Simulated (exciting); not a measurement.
## Core excitons at the I L₃ edge of AgI

How far do the exchange and direct terms reshape the I L₃ edge of AgI?

Calculated with exciting sodium; X-ray absorption, core-level Bethe-Salpeter equation, exchange and statically screened direct term, Tamm-Dancoff, all-electron LAPW+lo LDA.

Most raw output is cut from this account.

## 1. The structure

The structure is tetragonal, space group I-4m2 (No. 119). The conventional cell has a = 4.789 Å, b = 4.789 Å, c = 6.390 Å, α = 90.00°, β = 90.00°, γ = 90.00°. Nearest to I lie 4 Ag at 2.88 Å. Nearest to Ag lie 4 I at 2.88 Å. Farther neighbours and most contacts between anions are not listed.

As a file:

```cif
data_structure
_symmetry_space_group_name_H-M 'P 1'
_symmetry_Int_Tables_number 1
_cell_length_a 4.6556
_cell_length_b 4.6556
_cell_length_c 4.6556
_cell_angle_alpha 118.093
_cell_angle_beta 118.093
_cell_angle_gamma 93.336
_cell_volume 73.28
loop_
_atom_site_label
_atom_site_type_symbol
_atom_site_fract_x
_atom_site_fract_y
_atom_site_fract_z
_atom_site_occupancy
I1 I 0.00000 0.00000 0.00000 1
Ag2 Ag 0.25000 0.75000 0.50000 1
```

Differences between curves are given as r.m.s. difference over r.m.s. height.

## 2. The self-consistent potential

The species files are the program's own, with muffin-tin radii set in the input.

input.xml reads:

```
<input>
  <title>AgI</title>
  <structure speciespath="." autormt="false" epslat="1.0e-5">
    <crystal>
      <basevect>-4.5251003827 4.5251003827 6.0372459992</basevect>
      <basevect>4.5251003827 -4.5251003827 6.0372459992</basevect>
      <basevect>4.5251003827 4.5251003827 -6.0372459992</basevect>
    </crystal>
    <species speciesfile="I.xml" rmt="2.300">
      <atom coord="0.0000000000 0.0000000000 0.0000000000"/>
    </species>
    <species speciesfile="Ag.xml" rmt="2.300">
      <atom coord="0.2500000000 0.7500000000 0.5000000000"/>
    </species>
  </structure>
  <groundstate do="fromscratch" xctype="LDA_PW" ngridk="4 4 4" rgkmax="7" gmaxvr="14" nempty="8" swidth="0.001" maxscl="100" epsengy="1e-5"/>
</input>
```

On the command line:

```console
> OMP_NUM_THREADS=1 mpirun -n 4 exciting
```

Elapsed: 21 s, on 4 MPI ranks of Intel Xeon at 2.70GHz, shared host.

The mesh shows a gap of 0.99 eV. Core levels (Dirac, from the valence top):

```tsv
atom	level	energy (eV)
I	2s1/2	-5080.6
I	2p1/2	-4768.9
I	2p3/2	-4470.6
I	3s1/2	-1020.4
I	3p1/2	-891.4
I	3p3/2	-835.2
I	3d3/2	-606.9
I	3d5/2	-595.1
I	4s1/2	-174.3
I	4p1/2	-129.2
I	4p3/2	-118.1
```

## 3. A richer basis for the empty states

Each species file gets more local orbitals, built from u and its energy derivative at 0.15 Ha and u at 0.9 Ha.

input.xml is that of step 2.

SPECIES.xml, added lines reads:

```
<lo l="L">  <!-- L = 0, 1, 2 -->
  <wf matchingOrder="0" trialEnergy="0.1500" searchE="false"/>
  <wf matchingOrder="1" trialEnergy="0.1500" searchE="false"/>
  <wf matchingOrder="0" trialEnergy="0.9000" searchE="false"/>
</lo>
```

On the command line:

```console
> OMP_NUM_THREADS=1 mpirun -n 4 exciting
```

Wall time 22 s (4 MPI ranks).

Against the first ground state the total energy moves by -5 meV an atom and the gap by 0.00 eV.

## 4. Screening, kernels and BSE for I atom 1

The absorber has 4 Ag at 2.88 Å (tetrahedral, site symmetry -4m2).

Edit input.xml of step 3 so:

```diff
@@ -15,3 +15,19 @@
   </structure>
-  <groundstate do="fromscratch" xctype="LDA_PW" ngridk="4 4 4" rgkmax="7" gmaxvr="14" nempty="8" swidth="0.001" maxscl="100" epsengy="1e-5"/>
+  <groundstate do="skip" xctype="LDA_PW" ngridk="4 4 4" rgkmax="7" gmaxvr="14" nempty="8" swidth="0.001" maxscl="100" epsengy="1e-5"/>
+  <xs xstype="BSE" ngridk="3 3 4" ngridq="3 3 4" vkloff="0.097 0.273 0.493" rgkmax="7" nempty="30" gqmax="3" lmaxapwwf="5" lmaxemat="3" broad="0.05659" tevout="true">
+    <energywindow intv="163.885 165.502" points="439"/>
+    <screening screentype="full" nempty="52"/>
+    <BSE xas="true" xasspecies="1" xasatom="1" xasedge="L3" bsetype="singlet" nstlxas="1 26"/>
+    <qpointset>
+      <qpoint>0 0 0</qpoint>
+    </qpointset>
+    <plan>
+      <doonly task="xsgeneigvec"/>
+      <doonly task="writepmatxs"/>
+      <doonly task="scrgeneigvec"/>
+      <doonly task="scrwritepmat"/>
+      <doonly task="screen"/>
+      <doonly task="scrcoulint"/>
+    </plan>
+  </xs>
 </input>
```

input.xml for the exchange start (cutoff and plan only) reads:

```
  gqmax="2"
  <plan>
    <doonly task="exccoulint"/>
  </plan>
```

input.xml for the last start (plan only) reads:

```
  <plan>
    <doonly task="bse"/>
  </plan>
```

On the command line:

```console
> OMP_NUM_THREADS=1 mpirun -n 4 exciting
> OMP_NUM_THREADS=1 mpirun -n 4 exciting
> OMP_NUM_THREADS=4 exciting
```

The job ended after 10 min (4 MPI ranks).

Wall time by task: xsgeneigvec 4.9 s, writepmatxs 5.5 s, scrgeneigvec 2.4 s, scrwritepmat 3.1 s, screen 96 s, scrcoulint 2.1 min, exccoulint 5.6 min, bse 45 s.

The I L₃ spectrum of I atom 1 (energy from the Kohn–Sham onset, core level to the lowest empty state found on the meshes used, 4471.54 eV; the ground-state mesh sets it, and the shifted mesh has its lowest transition 0.53 eV above it; Im ε scaled to the maximum of the singlet run; cut below the end of the band set):

```tsv
E (eV)	Im ε
-9.5	0.03
-9.0	0.03
-8.5	0.03
-8.0	0.03
-7.5	0.04
-7.0	0.04
-6.5	0.04
-6.0	0.05
-5.5	0.05
-5.0	0.06
-4.5	0.06
-4.0	0.07
-3.5	0.08
-3.0	0.09
-2.5	0.10
-2.0	0.12
-1.5	0.14
-1.0	0.17
-0.5	0.20
0.0	0.25
0.5	0.31
1.0	0.37
1.5	0.43
2.0	0.49
2.5	0.55
3.0	0.60
3.5	0.66
4.0	0.70
4.5	0.72
5.0	0.73
5.5	0.73
6.0	0.75
6.5	0.79
7.0	0.84
7.5	0.89
8.0	0.95
8.5	0.98
9.0	1.00
9.5	1.00
10.0	1.00
10.5	0.99
11.0	0.99
11.5	0.98
12.0	0.96
12.5	0.92
13.0	0.87
13.5	0.82
14.0	0.78
14.5	0.75
15.0	0.74
15.5	0.73
16.0	0.74
16.5	0.76
17.0	0.78
17.5	0.78
18.0	0.76
18.5	0.74
19.0	0.73
19.5	0.73
20.0	0.73
20.5	0.74
21.0	0.75
```

Maxima (height): 9.1 eV (1.00) and 17.3 eV (0.78).

The Hamiltonian has 3744 rows. The lowest groups of eigenvalues and the brightest ones, on the scale above (the program counts from the shifted mesh's onset, 0.53 eV higher). Core spinors bring spin-forbidden partners, so dark means forbidden by spin or by symmetry, and the shifted mesh splits states that symmetry would keep together:

```tsv
energy (eV)	states within 10 meV	relative strength
-0.030	4	0.33
0.606	4	0.41
0.856	4	0.30
1.041	4	0.48
1.088	4	0.47
1.166	4	0.38
8.050	4	0.95
8.072	4	1.00
8.797	4	0.58
10.005	4	0.85
10.677	4	0.69
11.708	4	0.64
```

## 5. Independent particles

Edit input.xml of step 4 so:

```diff
@@ -19,3 +19,3 @@
     <screening screentype="full" nempty="52"/>
-    <BSE xas="true" xasspecies="1" xasatom="1" xasedge="L3" bsetype="singlet" nstlxas="1 26"/>
+    <BSE xas="true" xasspecies="1" xasatom="1" xasedge="L3" bsetype="IP" nstlxas="1 26"/>
     <qpointset>
@@ -24,8 +24,3 @@
     <plan>
-      <doonly task="xsgeneigvec"/>
-      <doonly task="writepmatxs"/>
-      <doonly task="scrgeneigvec"/>
-      <doonly task="scrwritepmat"/>
-      <doonly task="screen"/>
-      <doonly task="scrcoulint"/>
+      <doonly task="bse"/>
     </plan>
```

On the command line:

```console
> OMP_NUM_THREADS=4 exciting
```

Run time: 3 s. Hardware: 4 threads.

Maxima (height): 13.0 eV (1.00) and 18.6 eV (0.90). The spectrum differs from the singlet run by 26 % r.m.s. Moving the earlier curve by +3.0 eV leaves 11 %. The highest maximum lies at 13.0 eV (1.00), against 9.1 eV (1.00).

## 6. Exchange alone

Edit input.xml of step 5 so:

```diff
@@ -19,3 +19,3 @@
     <screening screentype="full" nempty="52"/>
-    <BSE xas="true" xasspecies="1" xasatom="1" xasedge="L3" bsetype="IP" nstlxas="1 26"/>
+    <BSE xas="true" xasspecies="1" xasatom="1" xasedge="L3" bsetype="RPA" nstlxas="1 26"/>
     <qpointset>
```

On the command line:

```console
> OMP_NUM_THREADS=4 exciting
```

The job ended after 51 s (4 threads).

Maxima (height): 13.0 eV (1.00) and 18.6 eV (0.90). The spectrum is that of the independent-particle run within 1 %.

## 7. Direct term alone

Edit input.xml of step 6 so:

```diff
@@ -19,3 +19,3 @@
     <screening screentype="full" nempty="52"/>
-    <BSE xas="true" xasspecies="1" xasatom="1" xasedge="L3" bsetype="RPA" nstlxas="1 26"/>
+    <BSE xas="true" xasspecies="1" xasatom="1" xasedge="L3" bsetype="triplet" nstlxas="1 26"/>
     <qpointset>
```

On the command line:

```console
> OMP_NUM_THREADS=4 exciting
```

It took 57 s on 4 threads.

Maxima (height): 9.1 eV (1.00) and 17.3 eV (0.78). The spectrum is that of the singlet run within 1 %.

## 8. Broadening

Changed against the first singlet run: half width (eV) from 1.54 to 4.62.

Edit input.xml of step 7 so:

```diff
@@ -16,6 +16,6 @@
   <groundstate do="skip" xctype="LDA_PW" ngridk="4 4 4" rgkmax="7" gmaxvr="14" nempty="8" swidth="0.001" maxscl="100" epsengy="1e-5"/>
-  <xs xstype="BSE" ngridk="3 3 4" ngridq="3 3 4" vkloff="0.097 0.273 0.493" rgkmax="7" nempty="30" gqmax="3" lmaxapwwf="5" lmaxemat="3" broad="0.05659" tevout="true">
+  <xs xstype="BSE" ngridk="3 3 4" ngridq="3 3 4" vkloff="0.097 0.273 0.493" rgkmax="7" nempty="30" gqmax="3" lmaxapwwf="5" lmaxemat="3" broad="0.16978" tevout="true">
     <energywindow intv="163.885 165.502" points="439"/>
     <screening screentype="full" nempty="52"/>
-    <BSE xas="true" xasspecies="1" xasatom="1" xasedge="L3" bsetype="triplet" nstlxas="1 26"/>
+    <BSE xas="true" xasspecies="1" xasatom="1" xasedge="L3" bsetype="singlet" nstlxas="1 26"/>
     <qpointset>
```

On the command line:

```console
> OMP_NUM_THREADS=4 exciting
```

Elapsed: 51 s, on 4 threads.

The spectrum differs from the singlet run by 23 % r.m.s. The highest maximum lies at 10.6 eV (0.73), against 9.1 eV (1.00). Only the width of each line changes; the area stays. A table step wider than the lines misses their tops.

```tsv
E (eV)	first run	this run
-12.0	0.02	0.06
-11.0	0.02	0.07
-10.0	0.03	0.07
-9.0	0.03	0.08
-8.0	0.03	0.09
-7.0	0.04	0.11
-6.0	0.05	0.12
-5.0	0.06	0.14
-4.0	0.07	0.16
-3.0	0.09	0.19
-2.0	0.12	0.23
-1.0	0.17	0.27
0.0	0.25	0.32
1.0	0.37	0.37
2.0	0.49	0.43
3.0	0.60	0.49
4.0	0.70	0.54
5.0	0.73	0.59
6.0	0.75	0.63
7.0	0.84	0.67
8.0	0.95	0.70
9.0	1.00	0.72
10.0	1.00	0.73
11.0	0.99	0.73
12.0	0.96	0.73
13.0	0.87	0.71
14.0	0.78	0.69
15.0	0.74	0.67
16.0	0.74	0.66
17.0	0.78	0.64
18.0	0.76	0.62
19.0	0.73	0.60
20.0	0.73	0.58
21.0	0.75	0.54
```

## 9. Local-field cutoff

Changed against the first singlet run: cutoff of the screened term (bohr⁻¹) from 3 to 2.

Edit input.xml of step 8 so:

```diff
@@ -16,3 +16,3 @@
   <groundstate do="skip" xctype="LDA_PW" ngridk="4 4 4" rgkmax="7" gmaxvr="14" nempty="8" swidth="0.001" maxscl="100" epsengy="1e-5"/>
-  <xs xstype="BSE" ngridk="3 3 4" ngridq="3 3 4" vkloff="0.097 0.273 0.493" rgkmax="7" nempty="30" gqmax="3" lmaxapwwf="5" lmaxemat="3" broad="0.16978" tevout="true">
+  <xs xstype="BSE" ngridk="3 3 4" ngridq="3 3 4" vkloff="0.097 0.273 0.493" rgkmax="7" nempty="30" gqmax="2" lmaxapwwf="5" lmaxemat="3" broad="0.05659" tevout="true">
     <energywindow intv="163.885 165.502" points="439"/>
@@ -24,3 +24,6 @@
     <plan>
-      <doonly task="bse"/>
+      <doonly task="xsgeneigvec"/>
+      <doonly task="screen"/>
+      <doonly task="scrcoulint"/>
+      <doonly task="exccoulint"/>
     </plan>
```

input.xml for the last start (plan only) reads:

```
  <plan>
    <doonly task="bse"/>
  </plan>
```

On the command line:

```console
> OMP_NUM_THREADS=1 mpirun -n 4 exciting
> OMP_NUM_THREADS=4 exciting
```

Elapsed: 9.3 min, on 4 MPI ranks.

Wall time by task: xsgeneigvec 4.9 s, screen 77 s, scrcoulint 64 s, exccoulint 5.6 min, bse 76 s.

These settings are cheaper. The spectrum differs from the singlet run by 7 % r.m.s. The highest maximum lies at 11.1 eV (1.03), against 9.1 eV (1.00). The kernels miss the short-range part of the Coulomb interaction, its components above their cutoff.

```tsv
E (eV)	first run	this run
-9.0	0.03	0.03
-8.0	0.03	0.03
-7.0	0.04	0.04
-6.0	0.05	0.04
-5.0	0.06	0.05
-4.0	0.07	0.06
-3.0	0.09	0.08
-2.0	0.12	0.10
-1.0	0.17	0.15
0.0	0.25	0.22
1.0	0.37	0.32
2.0	0.49	0.42
3.0	0.60	0.53
4.0	0.70	0.63
5.0	0.73	0.67
6.0	0.75	0.70
7.0	0.84	0.79
8.0	0.95	0.91
9.0	1.00	1.00
10.0	1.00	1.02
11.0	0.99	1.03
12.0	0.96	1.02
13.0	0.87	0.94
14.0	0.78	0.84
15.0	0.74	0.79
16.0	0.74	0.79
17.0	0.78	0.82
18.0	0.76	0.80
19.0	0.73	0.76
20.0	0.73	0.76
21.0	0.75	0.76
```

## 10. Shipped basis

Changed against the first singlet run: added local orbitals (Ha) from 0.9 to none.

Edit input.xml of step 9 so:

```diff
@@ -16,4 +16,4 @@
   <groundstate do="skip" xctype="LDA_PW" ngridk="4 4 4" rgkmax="7" gmaxvr="14" nempty="8" swidth="0.001" maxscl="100" epsengy="1e-5"/>
-  <xs xstype="BSE" ngridk="3 3 4" ngridq="3 3 4" vkloff="0.097 0.273 0.493" rgkmax="7" nempty="30" gqmax="2" lmaxapwwf="5" lmaxemat="3" broad="0.05659" tevout="true">
-    <energywindow intv="163.885 165.502" points="439"/>
+  <xs xstype="BSE" ngridk="3 3 4" ngridq="3 3 4" vkloff="0.097 0.273 0.493" rgkmax="7" nempty="30" gqmax="3" lmaxapwwf="5" lmaxemat="3" broad="0.05659" tevout="true">
+    <energywindow intv="163.887 165.504" points="439"/>
     <screening screentype="full" nempty="52"/>
@@ -25,5 +25,7 @@
       <doonly task="xsgeneigvec"/>
+      <doonly task="writepmatxs"/>
+      <doonly task="scrgeneigvec"/>
+      <doonly task="scrwritepmat"/>
       <doonly task="screen"/>
       <doonly task="scrcoulint"/>
-      <doonly task="exccoulint"/>
     </plan>
```

input.xml for the exchange start (cutoff and plan only) reads:

```
  gqmax="2"
  <plan>
    <doonly task="exccoulint"/>
  </plan>
```

input.xml for the last start (plan only) reads:

```
  <plan>
    <doonly task="bse"/>
  </plan>
```

On the command line:

```console
> OMP_NUM_THREADS=1 mpirun -n 4 exciting
> OMP_NUM_THREADS=1 mpirun -n 4 exciting
> OMP_NUM_THREADS=4 exciting
```

It took 9.4 min on 4 MPI ranks.

The spectrum differs from the singlet run by 1 % r.m.s. The first bright state moves from -0.03 to 0.03 eV. The lowest bare transition of this run lies at 0.60 eV, against 0.53. 

```tsv
E (eV)	first run	this run
-9.0	0.03	0.03
-8.0	0.03	0.03
-7.0	0.04	0.04
-6.0	0.05	0.05
-5.0	0.06	0.05
-4.0	0.07	0.07
-3.0	0.09	0.08
-2.0	0.12	0.11
-1.0	0.17	0.16
0.0	0.25	0.24
1.0	0.37	0.36
2.0	0.49	0.48
3.0	0.60	0.59
4.0	0.70	0.69
5.0	0.73	0.72
6.0	0.75	0.74
7.0	0.84	0.83
8.0	0.95	0.94
9.0	1.00	1.00
10.0	1.00	0.99
11.0	0.99	0.99
12.0	0.96	0.96
13.0	0.87	0.88
14.0	0.78	0.79
15.0	0.74	0.74
16.0	0.74	0.74
17.0	0.78	0.78
18.0	0.76	0.77
19.0	0.73	0.73
20.0	0.73	0.73
21.0	0.75	0.74
```

## 11. From independent particles to the full kernel

```tsv
level	curve passes 0.15 (eV)	highest maximum (eV)	its height
IP	0.9	13.0	1.00
RPA	0.9	13.0	1.00
direct only	-1.2	9.1	1.00
singlet	-1.2	9.1	1.00
```

```tsv
E (eV)	IP	RPA	direct only	singlet
-9.0	0.02	0.02	0.03	0.03
-8.0	0.02	0.02	0.03	0.03
-7.0	0.03	0.03	0.04	0.04
-6.0	0.03	0.03	0.05	0.05
-5.0	0.04	0.04	0.06	0.06
-4.0	0.04	0.04	0.07	0.07
-3.0	0.05	0.05	0.09	0.09
-2.0	0.06	0.06	0.12	0.12
-1.0	0.08	0.08	0.17	0.17
0.0	0.11	0.11	0.25	0.25
1.0	0.16	0.16	0.37	0.37
2.0	0.23	0.23	0.49	0.49
3.0	0.31	0.31	0.60	0.60
4.0	0.39	0.39	0.70	0.70
5.0	0.48	0.48	0.73	0.73
6.0	0.52	0.52	0.75	0.75
7.0	0.56	0.56	0.84	0.84
8.0	0.64	0.64	0.95	0.95
9.0	0.76	0.76	1.00	1.00
10.0	0.86	0.86	1.00	1.00
11.0	0.91	0.91	0.99	0.99
12.0	0.96	0.96	0.96	0.96
13.0	1.00	1.00	0.87	0.87
14.0	0.95	0.95	0.78	0.78
15.0	0.87	0.87	0.74	0.74
16.0	0.83	0.83	0.74	0.74
17.0	0.84	0.84	0.78	0.78
18.0	0.89	0.89	0.76	0.76
19.0	0.89	0.89	0.73	0.73
20.0	0.88	0.88	0.73	0.73
21.0	0.91	0.91	0.75	0.75
```

## 12. Outcome

- absorber and edge: I L₃, atom 1
- surroundings: 4 Ag at 2.88 Å (tetrahedral, site symmetry -4m2)
- first bright state: -0.03 eV from the Kohn–Sham onset, on this mesh
- highest maximum: 9.1 eV
- cost of the BSE run: 10 min on 4 MPI ranks of Intel Xeon at 2.70GHz, shared host; the last task ran on as many threads

What this shows: Is a core exciton bound? Undecided on this mesh: the first bright state (over 5 % of the brightest) lies at -0.03 eV from the Kohn–Sham onset and at -0.56 eV from the lowest bare transition of its own mesh. Changing the half width (eV) from 1.54 to 4.62 alters the spectrum by 23 % r.m.s. Changing the added local orbitals (Ha) from 0.9 to none alters the spectrum by 1 % r.m.s. Exchange alone changes the independent-particle spectrum by 0.0 % r.m.s. Leaving exchange out of the full kernel changes the spectrum by 0.0 % r.m.s. Binding energies aren't converged on 36 k points, and fine structure above the first lines is partly noise of the mesh. The kernel cutoff is low for a compact core orbital, so the effect of exchange is a lower bound. The zero comes from the unshifted 4×4×4 ground-state mesh; it is exact only where the band minimum lies on that mesh. The conduction states carry no spin here, so the exchange coupling to the spinor core hole is only partly held. This core level is treated alone, with no coupling to its spin–orbit partner. The Kohn–Sham onset, 4472 eV, is no photon energy (tabulated edge of the element: 4557 eV): the scale needs a rigid shift. Bands and screening come from semilocal DFT, whose small gap overscreens. Vibrations and energy-dependent lifetimes are left out. The structure is a Materials Project entry, computed there, and may be a hypothetical form.

[Logs are printed without paths, hosts, clocks, repeated set-up lines and the standing remarks that a program may print on its own settings, such as how far it seeks lower states.]

[Hosts, paths, dates, database ids (printed as entryN), source tags and the programs' standing remarks are cut or masked in the printed files.]
